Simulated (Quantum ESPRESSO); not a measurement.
# Li2O (Fm-3m): phonons by level of theory

Wanted: the same phonon run on Li2O (Fm-3m) at several levels.

Main program and level: Quantum ESPRESSO 7.5; DFT LDA, scalar-relativistic, plane waves, PseudoDojo norm-conserving pseudopotentials.

**What experiment says.**

For Li2O, antifluorite (reference compound, spectrum in the supplementary information), “Metastable Cation-Disordered Niobium Tungsten Oxides as Li-ion Battery Anode Materials” (2023, arxiv:2306.08735) gives, by Raman spectroscopy: Raman mode (T2g) about 520 cm⁻¹ [reference compound quoted in passing for comparison; spectrum shown only in the …].

## (1) Starting point

The structure is cubic, space group Fm-3m (No. 225). Conventional cell: a = 4.610 Å, b = 4.610 Å, c = 4.610 Å, α = 90.00°, β = 90.00°, γ = 90.00°. Li has 4 O at 2.00 Å nearest. O has 8 Li at 2.00 Å nearest. Farther neighbours and most contacts between anions are not listed.

Coordinates:

```
Li O
1.0
    -2.30500    0.00000    2.30500
     0.00000    2.30500    2.30500
    -2.30500    2.30500    0.00000
Li O
2 1
Direct
  0.75000 0.75000 0.75000
  0.25000 0.25000 0.25000
  0.00000 0.00000 0.00000
```

## (2) A probe with smearing

A cheap run with smearing and empty bands tells whether the crystal has a gap, which decides between fixed occupations and smearing later on.

The input, probe.in:

```
&control
   calculation = 'scf'
   prefix = 'x'
   outdir = './tmp'
   pseudo_dir = './pseudo'
   tprnfor = .true.
   tstress = .true.
   verbosity = 'high'
/
&system
   ibrav = 2
   celldm(1) = 8.71163743
   nat = 3
   ntyp = 2
   ecutwfc = 84.0
   occupations = 'smearing'
   smearing = 'gaussian'
   degauss = 0.01
/
&electrons
   conv_thr = 1.0d-07
   mixing_beta = 0.7
   electron_maxstep = 100
/
ATOMIC_SPECIES
 Li      6.9400  Li.upf
 O      15.9990  O.upf
ATOMIC_POSITIONS crystal
 Li     0.750000000   0.750000000   0.750000000
 Li     0.250000000   0.250000000   0.250000000
 O      0.000000000   0.000000000   0.000000000
K_POINTS automatic
 6 6 6 0 0 0
```

Run with:

```sh
> OMP_NUM_THREADS=1 mpirun -n 4 pw.x -nk 4 -in probe.in > probe.out
```

Log:

```text
[banners, grids, parts of the stress and lines that vanish by symmetry left out]
Program PWSCF v.7.5
     bravais-lattice index     =            2
     lattice parameter (alat)  =       8.7116  a.u.
[...]
kinetic-energy cutoff     =      84.0000  Ry
     charge density cutoff     =     336.0000  Ry
     scf convergence threshold =      1.0E-07
[...]
Exchange-correlation= SLA  PW   NOGX NOGC
                           (   1   4   0   0   0   0   0)
[...]
48 Sym. Ops., with inversion, found
[...]
(     0          1          0      )
                  (     0          0          1      )
[...]
(  0.0000000  1.0000000  0.0000000 )
                  (  0.0000000  0.0000000  1.0000000 )
[...]
(     1          0         -1      )
                  (     0          0         -1      )
[...]
(     0          1         -1      )
                  (     0          1          0      )
[...]
( -1.0000000  0.0000000  0.0000000 )
                  (  0.0000000  1.0000000  0.0000000 )
[...]
number of k points=    16  Gaussian smearing, width (Ry)=  0.0100
[...]
End of self-consistent calculation
[...]
the Fermi energy is     3.6563 ev
!    total energy              =     -61.75119427 Ry
[...]
convergence has been achieved in   7 iterations
[...]
atom    1 type  1   force =     0.00000000    0.00000000   -0.00000000
     atom    2 type  1   force =     0.00000000    0.00000000    0.00000000
     atom    3 type  2   force =    -0.00000000   -0.00000000    0.00000000
[...]
Total force =     0.000000     Total SCF correction =     0.000000
[...]
total   stress  (Ry/bohr**3)                   (kbar)     P=      -63.88
[...]
XML data file, charge density, pseudopotentials, collected wavefunctions

   JOB DONE.
```

Elapsed: 1.6 s, on 4 MPI ranks of Arm Neoverse V2, shared host.

Read from the output:

```yaml
volume_per_atom: 8.164 Å³
pressure: -6.388 GPa
gap_on_the_k_mesh: 4.840 eV
```

A gap of 4.8 eV opens on this mesh, so the crystal is taken as an insulator; the start stands at -6.4 GPa.

## (3) Relaxation

The relaxation runs at a cutoff a fifth above that of the response, since stress converges more slowly with the basis than frequencies do. Forces and stress are brought to rest with tight thresholds.

The input, relax.in:

```
&control
   calculation = 'vc-relax'
   prefix = 'x'
   outdir = './tmp'
   pseudo_dir = './pseudo'
   tprnfor = .true.
   tstress = .true.
   forc_conv_thr = 2.0d-05
   etot_conv_thr = 1.0d-07
   nstep = 40
/
&system
   ibrav = 2
   celldm(1) = 8.71163743
   nat = 3
   ntyp = 2
   ecutwfc = 101
   occupations = 'fixed'
   nbnd = 8
/
&electrons
   conv_thr = 1.0d-11
   mixing_beta = 0.7
   electron_maxstep = 100
/
&ions
/
&cell
   press_conv_thr = 0.2
/
ATOMIC_SPECIES
 Li      6.9400  Li.upf
 O      15.9990  O.upf
ATOMIC_POSITIONS crystal
 Li     0.750000000   0.750000000   0.750000000
 Li     0.250000000   0.250000000   0.250000000
 O      0.000000000   0.000000000   0.000000000
K_POINTS automatic
 10 10 10 0 0 0
```

Run with:

```sh
> OMP_NUM_THREADS=1 mpirun -n 4 pw.x -nk 4 -in relax.in > relax.out
```

Log:

```text
[banners, grids, parts of the stress and lines that vanish by symmetry left out]
[banner, memory and clock lines left out]
Program PWSCF v.7.5

[...]
kinetic-energy cutoff     =     101.0000  Ry
     charge density cutoff     =     404.0000  Ry
     scf convergence threshold =      1.0E-11
[...]
energy convergence thresh.=      1.0E-07
     force convergence thresh. =      2.0E-05
     press convergence thresh. =      2.0E-01
     Exchange-correlation= SLA  PW   NOGX NOGC
                           (   1   4   0   0   0   0   0)
[...]
48 Sym. Ops., with inversion, found
[...]
number of k points=    47
[...]
End of self-consistent calculation
[...]
highest occupied, lowest unoccupied level (ev):     2.4691    7.3098
!    total energy              =     -61.75122332 Ry
[...]
convergence has been achieved in  11 iterations
[...]
atom    1 type  1   force =     0.00000000   -0.00000000    0.00000000
     atom    2 type  1   force =     0.00000000    0.00000000   -0.00000000
     atom    3 type  2   force =     0.00000000    0.00000000   -0.00000000
     Total force =     0.000000     Total SCF correction =     0.000000
[...]
total   stress  (Ry/bohr**3)                   (kbar)     P=      -63.35
[...]
number of bfgs steps    =   0
[...]
CELL_PARAMETERS (alat=  8.71163743)
[...]
ATOMIC_POSITIONS (crystal)
Li               0.7500000000        0.7500000000        0.7500000000
Li               0.2500000000        0.2500000000        0.2500000000
O               -0.0000000000        0.0000000000        0.0000000000
[...]
New effective cutoffs (rho, wfc):  412.50  103.21
[...]
End of self-consistent calculation
[...]
highest occupied, lowest unoccupied level (ev):     2.6910    7.5915
!    total energy              =     -61.75308252 Ry
[...]
convergence has been achieved in   6 iterations
[...]
atom    1 type  1   force =    -0.00000000   -0.00000000    0.00000000
     atom    2 type  1   force =    -0.00000000    0.00000000   -0.00000000
     atom    3 type  2   force =     0.00000000    0.00000000    0.00000000
     Total force =     0.000000     Total SCF correction =     0.000000
[...]
total   stress  (Ry/bohr**3)                   (kbar)     P=      -39.55
[...]
number of bfgs steps    =   1
[...]
CELL_PARAMETERS (alat=  8.71163743)
[...]
ATOMIC_POSITIONS (crystal)
Li               0.7500000000        0.7500000000        0.7500000000
[...]
New effective cutoffs (rho, wfc):  426.31  106.66
[...]
End of self-consistent calculation
[...]
highest occupied, lowest unoccupied level (ev):     3.0449    8.0351
!    total energy              =     -61.75407935 Ry
[...]
convergence has been achieved in   8 iterations
[...]
atom    1 type  1   force =    -0.00000000   -0.00000000   -0.00000000
     atom    2 type  1   force =     0.00000000    0.00000000    0.00000000
     atom    3 type  2   force =     0.00000000    0.00000000    0.00000000
     Total force =     0.000000     Total SCF correction =     0.000000
[...]
total   stress  (Ry/bohr**3)                   (kbar)     P=        3.28
[...]
number of bfgs steps    =   2
[...]
CELL_PARAMETERS (alat=  8.71163743)
[...]
ATOMIC_POSITIONS (crystal)
[...]
New effective cutoffs (rho, wfc):  425.25  106.40
[...]
End of self-consistent calculation
[...]
highest occupied, lowest unoccupied level (ev):     3.0177    8.0012
!    total energy              =     -61.75408520 Ry
[...]
convergence has been achieved in   5 iterations
[...]
atom    1 type  1   force =    -0.00000000   -0.00000000   -0.00000000
     atom    2 type  1   force =     0.00000000   -0.00000000    0.00000000
     atom    3 type  2   force =    -0.00000000    0.00000000   -0.00000000
     Total force =     0.000000     Total SCF correction =     0.000000
[...]
total   stress  (Ry/bohr**3)                   (kbar)     P=       -0.23
[...]
number of bfgs steps    =   3
[...]
CELL_PARAMETERS (alat=  8.71163743)
[...]
ATOMIC_POSITIONS (crystal)
[...]
New effective cutoffs (rho, wfc):  425.32  106.42
[...]
End of self-consistent calculation
[...]
highest occupied, lowest unoccupied level (ev):     3.0195    8.0034
!    total energy              =     -61.75408522 Ry
[...]
convergence has been achieved in   4 iterations
[...]
atom    1 type  1   force =     0.00000000    0.00000000    0.00000000
     atom    2 type  1   force =     0.00000000    0.00000000    0.00000000
     atom    3 type  2   force =    -0.00000000   -0.00000000    0.00000000
     Total force =     0.000000     Total SCF correction =     0.000000
[...]
total   stress  (Ry/bohr**3)                   (kbar)     P=       -0.00
[...]
bfgs converged in   5 scf cycles and   4 bfgs steps
[...]
End of BFGS Geometry Optimization
     Final enthalpy           =     -61.7540852239 Ry
     File ./tmp/x.bfgs deleted, as requested
[...]
CELL_PARAMETERS (alat=  8.71163743)
[...]
ATOMIC_POSITIONS (crystal)
[...]
Li               0.2500000000        0.2500000000        0.2500000000
O               -0.0000000000       -0.0000000000        0.0000000000
[...]
Final scf calculation at the relaxed structure.
[...]
kinetic-energy cutoff     =     101.0000  Ry
     charge density cutoff     =     404.0000  Ry
     scf convergence threshold =      1.0E-13
[...]
press convergence thresh. =      2.0E-01
     Exchange-correlation= SLA  PW   NOGX NOGC
                           (   1   4   0   0   0   0   0)
[...]
48 Sym. Ops., with inversion, found
[...]
number of k points=    47
[...]
End of self-consistent calculation
[...]
highest occupied, lowest unoccupied level (ev):     3.0195    8.0034
!    total energy              =     -61.75408287 Ry
[...]
convergence has been achieved in  13 iterations
[...]
atom    1 type  1   force =    -0.00000000    0.00000000    0.00000000
     atom    2 type  1   force =    -0.00000000   -0.00000000    0.00000000
     atom    3 type  2   force =     0.00000000    0.00000000    0.00000000
     Total force =     0.000000     Total SCF correction =     0.000000
[...]
total   stress  (Ry/bohr**3)                   (kbar)     P=       -0.01
[...]
XML data file, charge density, pseudopotentials, collected wavefunctions
```

Elapsed: 20 s, on 4 MPI ranks; 78 s of CPU time.

The steps of the relaxation:

| step | energy less that of the first step (eV) | largest force (eV/Å) | pressure (GPa) | volume (Å³) |
| --- | --- | --- | --- | --- |
| 1 | 0.0000 | 0.0000 | -6.33 | 24.49 |
| 2 | -0.0253 | 0.0000 | -3.95 | 23.71 |
| 3 | -0.0389 | 0.0000 | 0.33 | 22.57 |
| 4 | -0.0389 | 0.0000 | -0.02 | 22.65 |
| 5 | -0.0389 | 0.0000 | 0.00 | 22.65 |
| 6 | -0.0389 | 0.0000 | 0.00 | 22.65 |

| conventional cell, symmetrised | before | after | change |
| --- | --- | --- | --- |
| a (Å) | 4.610 | 4.491 | -2.6 % |
| b (Å) | 4.610 | 4.491 | -2.6 % |
| c (Å) | 4.610 | 4.491 | -2.6 % |
| volume (Å³/atom) | 8.16 | 7.55 | -7.5 % |

The relaxed structure:

```
Li O
1.0
    -2.24555    0.00000    2.24555
     0.00000    2.24555    2.24555
    -2.24555    2.24555    0.00000
Li O
2 1
Direct
  0.75000 0.75000 0.75000
  0.25000 0.25000 0.25000
  0.00000 0.00000 0.00000
```

The last row of the table of steps is pw.x's closing run on a basis chosen anew for the final cell, so its energy can jump.

This step gave:

```
volume per atom   : 7.549 Å³
pressure          : -0.001 GPa
gap on the k-mesh : 4.984 eV
```

The volume changes by -7.5 % from the cell with which this run began.

## (4) Ground state

Perturbation theory inherits every error of the wavefunctions, so the threshold is set near the limit of the arithmetic. With a gap, occupations are fixed, which also allows the response to an electric field.

The input, scf.in:

```
&control
   calculation = 'scf'
   prefix = 'x'
   outdir = './tmp'
   pseudo_dir = './pseudo'
   tprnfor = .true.
   tstress = .true.
/
&system
   ibrav = 2
   celldm(1) = 8.48694085
   nat = 3
   ntyp = 2
   ecutwfc = 84.0
   occupations = 'fixed'
   nbnd = 8
/
&electrons
   conv_thr = 1.0d-12
   mixing_beta = 0.7
   electron_maxstep = 100
/
ATOMIC_SPECIES
 Li      6.9400  Li.upf
 O      15.9990  O.upf
ATOMIC_POSITIONS crystal
 Li     0.750000000   0.750000000   0.750000000
 Li     0.250000000   0.250000000   0.250000000
 O      0.000000000   0.000000000   0.000000000
K_POINTS automatic
 12 12 12 0 0 0
```

Run with:

```sh
> OMP_NUM_THREADS=1 mpirun -n 4 pw.x -nk 4 -in scf.in > scf.out
```

Log:

```text
[banners, grids, parts of the stress and lines that vanish by symmetry left out]
[banner, memory and clock lines left out]
Program PWSCF v.7.5

[...]
kinetic-energy cutoff     =      84.0000  Ry
     charge density cutoff     =     336.0000  Ry
     scf convergence threshold =      1.0E-12
[...]
Exchange-correlation= SLA  PW   NOGX NOGC
                           (   1   4   0   0   0   0   0)
[...]
48 Sym. Ops., with inversion, found
[...]
number of k points=    72
[...]
End of self-consistent calculation
[...]
highest occupied, lowest unoccupied level (ev):     3.0194    8.0034
!    total energy              =     -61.75405767 Ry
[...]
convergence has been achieved in  13 iterations
[...]
atom    1 type  1   force =    -0.00000000   -0.00000000    0.00000000
     atom    2 type  1   force =     0.00000000    0.00000000   -0.00000000
     atom    3 type  2   force =     0.00000000    0.00000000    0.00000000
     Total force =     0.000000     Total SCF correction =     0.000000
[...]
total   stress  (Ry/bohr**3)                   (kbar)     P=       -0.32
[...]
XML data file, charge density, pseudopotentials, collected wavefunctions
```

Wall time 6 s (4 MPI ranks); 24 s of CPU time.

This step gave:

```yaml
pressure: -0.032 GPa
```

The cell stands at -0.032 GPa, close enough for phonons.

(Continued in part 2 of 7.)

[Host names and launcher messages were left out of these logs when they were recorded.]

[Logs are printed without paths, hosts, clocks, repeated set-up lines and the standing remarks that a program may print on its own settings, such as how far it seeks lower states.]

[Hosts, paths, dates, database ids (printed as entryN), source tags and the programs' standing remarks are cut or masked in the printed files.]
